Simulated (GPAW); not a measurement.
# BN (R3m): G0W0 with GPAW, start to end

How does a plane-wave GW calculation on BN (R3m) run from the first input to the gap?

Calculated with GPAW 26.7.0; LDA and many-body steps on it, plane waves.

Most raw output is cut from this account.

## 1. Starting point

Symmetry: R3m, No. 160, trigonal system. The conventional cell has a = 2.502 Å, b = 2.502 Å, c = 10.119 Å, α = 90.00°, β = 90.00°, γ = 120.00°. B has 3 N at 1.44 Å nearest. Nearest to N lie 3 B at 1.44 Å. Farther neighbours and most contacts between anions are not listed.

The cell and positions are those that the Materials Project relaxed with its own functionals (PBE, PBE+U or r2SCAN), kept fixed. This is not the form that BN usually takes at ambient conditions.

## 2. Ground state

This step: GPAW 26.7.0; DFT, LDA, plane waves, PAW.

The ground-state density comes first.

The input, run.py:

```python
import json
import numpy as np
from gpaw.mpi import world
from ase import Atoms
from gpaw import GPAW, PW, FermiDirac

atoms = Atoms(['B', 'N'],
    cell=[[1.2511217832, 0.7223354983, 3.3729344033],
      [-1.2511217832, 0.7223354983, 3.3729344033],
      [0.0000000000, -1.4446709967, 3.3729344033]],
    scaled_positions=[[0.9996712000, 0.9996712000, 0.9996712000],
      [0.3327618000, 0.3327618000, 0.3327618000]],
    pbc=(True, True, True))
calc = GPAW(mode=PW(600),
    xc='LDA',
    kpts={'size': (10, 10, 10), 'gamma': True},
    occupations=FermiDirac(0.001),
    nbands=-7,
    convergence={'density': 1e-6, 'bands': -3},
    maxiter=100,
    txt='gs.txt')
atoms.calc = calc
res = {'energy': atoms.get_potential_energy()}
kpts = calc.get_ibz_k_points()
res['kpts'] = kpts
res['eigenvalues'] = [calc.get_eigenvalues(kpt=k) for k in range(len(kpts))]
res['n_electrons'] = calc.get_number_of_electrons()
calc.write('gs.gpw')

if world.rank == 0:
    with open('result.json', 'w') as f:
        json.dump(res, f, default=lambda x: x.tolist())
```

Started as:

```console
> mpirun -n 4 gpaw python run.py
```

Elapsed: 9.4 s, on 4 MPI ranks of Arm Neoverse V1, shared host; peak memory 0.7 GiB.

Numbers from this step:

```yaml
total_energy: -19.17 eV
gap: 4.058 eV
k_of_the_valence_top: 0.3, 0, -0.3
k_of_the_conduction_bottom: 0.5, 0.5, 0
least_direct_gap: 4.749 eV
```

The gap is indirect, with the least direct gap 0.69 eV higher.

## 3. Bands along the symmetry lines

Levels along a band path, at the cheap level, show where the edges lie and whether the meshes to come will hold them.

The input, run.py:

```python
import json
import numpy as np
from gpaw.mpi import world
from gpaw import GPAW

path = [[0.000000, 0.000000, 0.000000],
    [-0.062500, -0.062500, -0.062500],
    [-0.125000, -0.125000, -0.125000],
    [-0.187500, -0.187500, -0.187500],
    [-0.250000, -0.250000, -0.250000],
    [-0.312500, -0.312500, -0.312500],
    [-0.375000, -0.375000, -0.375000],
    [-0.437500, -0.437500, -0.437500],
    [-0.500000, -0.500000, -0.500000],
    [-0.500000, -0.462155, -0.537845],
    [-0.500000, -0.424310, -0.575690],
    [-0.500000, -0.386466, -0.613534],
    [-0.500000, -0.348621, -0.651379],
    [-0.500000, -0.310776, -0.689224],
    [-0.500000, -0.272931, -0.727069],
    [-0.500000, -0.235087, -0.764913],
    [-0.500000, -0.197242, -0.802758],
    [-0.197242, 0.197242, -0.500000],
    [-0.172587, 0.172587, -0.500000],
    [-0.147931, 0.147931, -0.500000],
    [-0.123276, 0.123276, -0.500000],
    [-0.098621, 0.098621, -0.500000],
    [-0.073966, 0.073966, -0.500000],
    [-0.049310, 0.049310, -0.500000],
    [-0.024655, 0.024655, -0.500000],
    [0.000000, 0.000000, -0.500000],
    [0.000000, 0.000000, -0.437500],
    [0.000000, 0.000000, -0.375000],
    [0.000000, 0.000000, -0.312500],
    [0.000000, 0.000000, -0.250000],
    [0.000000, 0.000000, -0.187500],
    [0.000000, 0.000000, -0.125000],
    [0.000000, 0.000000, -0.062500],
    [0.000000, 0.000000, 0.000000],
    [0.000000, 0.043578, -0.043578],
    [0.000000, 0.087155, -0.087155],
    [0.000000, 0.130733, -0.130733],
    [0.000000, 0.174310, -0.174310],
    [0.000000, 0.217888, -0.217888],
    [0.000000, 0.261466, -0.261466],
    [0.000000, 0.305043, -0.305043],
    [-0.000000, 0.348621, -0.348621],
    [-0.348621, 0.000000, -0.651379],
    [-0.367543, 0.000000, -0.632457],
    [-0.386466, 0.000000, -0.613534],
    [-0.405388, 0.000000, -0.594612],
    [-0.424310, 0.000000, -0.575690],
    [-0.443233, 0.000000, -0.556767],
    [-0.462155, 0.000000, -0.537845],
    [-0.481078, 0.000000, -0.518922],
    [-0.500000, 0.000000, -0.500000],
    [-0.437500, 0.000000, -0.437500],
    [-0.375000, 0.000000, -0.375000],
    [-0.312500, 0.000000, -0.312500],
    [-0.250000, 0.000000, -0.250000],
    [-0.187500, 0.000000, -0.187500],
    [-0.125000, 0.000000, -0.125000],
    [-0.062500, 0.000000, -0.062500],
    [0.000000, 0.000000, 0.000000]]
calc = GPAW('gs.gpw').fixed_density(kpts=path,
    symmetry='off',
    nbands=14,
    convergence={'bands': 10},
    txt='bands.txt')
res = {}
kpts = calc.get_ibz_k_points()
res['kpts'] = kpts
res['eigenvalues'] = [calc.get_eigenvalues(kpt=k) for k in range(len(kpts))]
res['n_electrons'] = calc.get_number_of_electrons()

if world.rank == 0:
    with open('result.json', 'w') as f:
        json.dump(res, f, default=lambda x: x.tolist())
```

Started as:

```console
> mpirun -n 4 gpaw python run.py
```

It took 5.9 s on 4 MPI ranks; peak memory 0.72 GiB; 23 s of CPU time.

Numbers from this step:

```
gap                        : 4.040 eV
k of the valence top       : 0, 0.305, -0.305
k of the conduction bottom : -0.5, 0, -0.5
least direct gap           : 4.590 eV
```

The gap is 4.040 eV, −0.018 eV from the run before at this level.

Electronic bands along the path, in eV, zero at the top of the highest filled band; v1 is the highest filled band, c1 the lowest empty one:

```
     point      v4     v3     v2     v1    c1     c2     c3     c4
         Γ  -17.65  -4.26  -1.34  -1.34  4.79  11.52  11.52  12.93
   halfway  -17.51  -5.40  -1.35  -1.35  7.11  11.49  11.49  12.74
         T  -17.37  -6.30  -1.36  -1.36  9.78  11.45  11.45  12.26
   halfway  -16.13  -5.01  -4.48  -3.60  8.37  11.92  13.22  14.49
        H2  -13.87  -8.03  -6.87  -0.44  4.63  12.06  13.83  15.73
jump to H0  -13.87  -8.03  -6.87  -0.44  4.63  12.06  13.83  15.73
   halfway  -14.09  -8.53  -5.85  -0.23  4.93  11.50  13.47  14.15
         L  -14.43  -8.95  -4.13  -0.66  5.08   9.83  12.66  14.63
   halfway  -16.46  -5.10  -2.96  -2.96  6.84   9.53  11.25  15.99
         Γ  -17.65  -4.26  -1.34  -1.34  4.79  11.52  11.52  12.93
   halfway  -15.97  -5.74  -4.11  -2.20  7.52   8.24  12.56  14.99
        S0  -13.81  -8.03  -7.03  -0.17  4.45  11.99  13.58  16.11
jump to S2  -13.81  -8.03  -7.03  -0.17  4.45  11.99  13.58  16.11
   halfway  -14.16  -8.58  -5.33  -0.91  4.21  11.42  13.38  16.64
         F  -14.36  -8.82  -4.19  -1.26  4.04   9.84  13.83  17.14
   halfway  -16.41  -5.06  -3.34  -2.99  7.30   9.51  11.26  15.95
         Γ  -17.65  -4.26  -1.34  -1.34  4.79  11.52  11.52  12.93
```

## 4. Empty states on the mesh, 6×6×6 mesh, 51 bands

The sums over transitions need many empty states on a uniform mesh; this step solves for them.

The input, run.py:

```python
import json
import numpy as np
from gpaw.mpi import world
from gpaw import GPAW

calc = GPAW('gs.gpw').fixed_density(kpts={'size': (6, 6, 6), 'gamma': True},
    parallel={'domain': 1, 'band': 1},
    txt='nscf.txt')
calc.diagonalize_full_hamiltonian(nbands=51)
calc.write('full.gpw', mode='all')
res = {}
kpts = calc.get_ibz_k_points()
res['kpts'] = kpts
res['eigenvalues'] = [calc.get_eigenvalues(kpt=k) for k in range(len(kpts))]
res['n_electrons'] = calc.get_number_of_electrons()

if world.rank == 0:
    with open('result.json', 'w') as f:
        json.dump(res, f, default=lambda x: x.tolist())
```

Started as:

```console
> mpirun -n 4 gpaw python run.py
```

Wall time 7.6 s (4 MPI ranks); peak memory 0.87 GiB.

This step gave:

- gap: 4.095 eV
- k of the valence top: 0.3333, 0, -0.3333
- k of the conduction bottom: 0.5, 0.5, 0
- least direct gap: 4.555 eV
- k points computed: 32
- lowest point of the top converged band, above the valence top: 96.6604 eV

On this mesh the gap is 4.095 eV. The earlier step found 4.058 eV, so this mesh misses an edge.

## 5. Screening and self-energy, 6×6×6 mesh, 41 bands, screening to 100 eV

Now the one-shot GW correction: screening in the RPA, then the self-energy of the levels asked for.

This step: G0W0 on LDA, plane waves, PAW.

The input, run.py:

```python
import json
import numpy as np
from gpaw.mpi import world
from gpaw.response.g0w0 import G0W0

gw = G0W0('full.gpw',
    filename='gw',
    kpts=[0, 7, 28],
    bands=(2, 6),
    ecut=100,
    nbands=41,
    integrate_gamma='WS',
    ppa=True)
gw.calculate()
res = {mode: {k: v for k, v in r.items() if k != 'sigma_eskwn'}
       for mode, r in gw.all_results.items()}

if world.rank == 0:
    with open('result.json', 'w') as f:
        json.dump(res, f, default=lambda x: x.tolist())
```

Started as:

```console
> mpirun -n 4 gpaw python run.py
```

The job ended after 62 s (4 MPI ranks; peak memory 1.1 GiB; 4.1 min of CPU time).

This step gave:

```
G0W0 gap on the points computed              : 5.676 eV
least direct G0W0 gap on the computed points : 6.267 eV
Z at the valence top                         : 0.8063
Z at the conduction bottom                   : 0.8388
starting gap on the mesh                     : 4.095 eV
k of the valence top                         : 0.3333, 0, -0.3333
k of the conduction bottom                   : 0.5, 0.5, 0
```

The gap on the mesh goes from 4.09 eV to 5.68 eV, a correction of +1.58 eV. The start differs from the 4.06 eV found before because the two sample other k points.

Limits: finite bands, cutoff and mesh. v1 is the top filled band, c1 the lowest empty one. Levels before and after the correction, in eV, zero at the valence-band top of each column:

```
           conduction bottom  valence top
Kohn-Sham               4.09         0.00
     G0W0               5.68         0.00
```

```
                         level  energy (eV)
Kohn-Sham  (0.333 0 -0.333) v2       -7.036
Kohn-Sham  (0.333 0 -0.333) v1        0.000
Kohn-Sham  (0.333 0 -0.333) c1        4.555
Kohn-Sham  (0.333 0 -0.333) c2       12.020
Kohn-Sham       (0.5 0.5 0) v2       -4.139
Kohn-Sham       (0.5 0.5 0) v1       -1.201
Kohn-Sham       (0.5 0.5 0) c1        4.095
Kohn-Sham       (0.5 0.5 0) c2        9.894
     G0W0  (0.333 0 -0.333) v2       -7.986
     G0W0  (0.333 0 -0.333) v1        0.000
     G0W0  (0.333 0 -0.333) c1        6.267
     G0W0  (0.333 0 -0.333) c2       13.576
     G0W0       (0.5 0.5 0) v2       -4.548
     G0W0       (0.5 0.5 0) v1       -1.407
     G0W0       (0.5 0.5 0) c1        5.676
     G0W0       (0.5 0.5 0) c2       11.843
```

## 6. Where the time went

Times are wall times on 4 MPI ranks of Arm Neoverse V1, shared host, good to a factor of about two.

```
                          step   time  share  memory (GiB)
                  ground state  9.4 s   11 %           0.7
bands along the symmetry lines  5.9 s    7 %          0.72
      empty states on the mesh  7.6 s    9 %          0.87
     screening and self-energy   62 s   73 %           1.1
```

## 7. Results

| Item | Value |
| --- | --- |
| LDA gap | 4.04 eV, indirect |
| G0W0 gap on the mesh | 5.68 eV |
| G0W0 gap over the zone (rigid shift) | 5.62 eV |
| GW settings | 6×6×6 mesh, 41 bands, screening to 100 eV, Godby-Needs plasmon pole |
| known limits | not at the basis limit |

What this shows: G0W0 moves the gap on the mesh from 4.09 eV to 5.68 eV (+1.58 eV), with Z of 0.81 and 0.84 at the edges. The mesh misses the band edges by 0.06 eV in all; a rigid shift gives 5.62 eV for the zone. Only 3 of the mesh's irreducible points were corrected, so a valley elsewhere could overtake. The dearest step here is «screening and self-energy». Bands and cutoff are finite, so the gap is not at the basis limit. The miss can reach some tenths of an eV and take either sign; the mesh is an error of its own. These stock PAW sets were not made for GW. In the G0W0 run levels were corrected at 3 k points alone, so a gap called «on the mesh» is the least over those, and an edge elsewhere would be missed. A denser mesh or path gives a starting gap of 4.04 eV: the GW mesh misses a band edge, so its gaps are not the fundamental one.

[Paths, hosts, dates, memory and timing lines, banners, echoed tables and standing remarks are left out of the program output.]

[Logs are printed without paths, hosts, clocks, repeated set-up lines and the standing remarks that a program may print on its own settings, such as how far it seeks lower states.]

[Runs of the session that timed out or met a known fault of the program may be left out.]

[Hosts, paths, dates, database ids (printed as entryN), source tags and the programs' standing remarks are cut or masked in the printed files.]
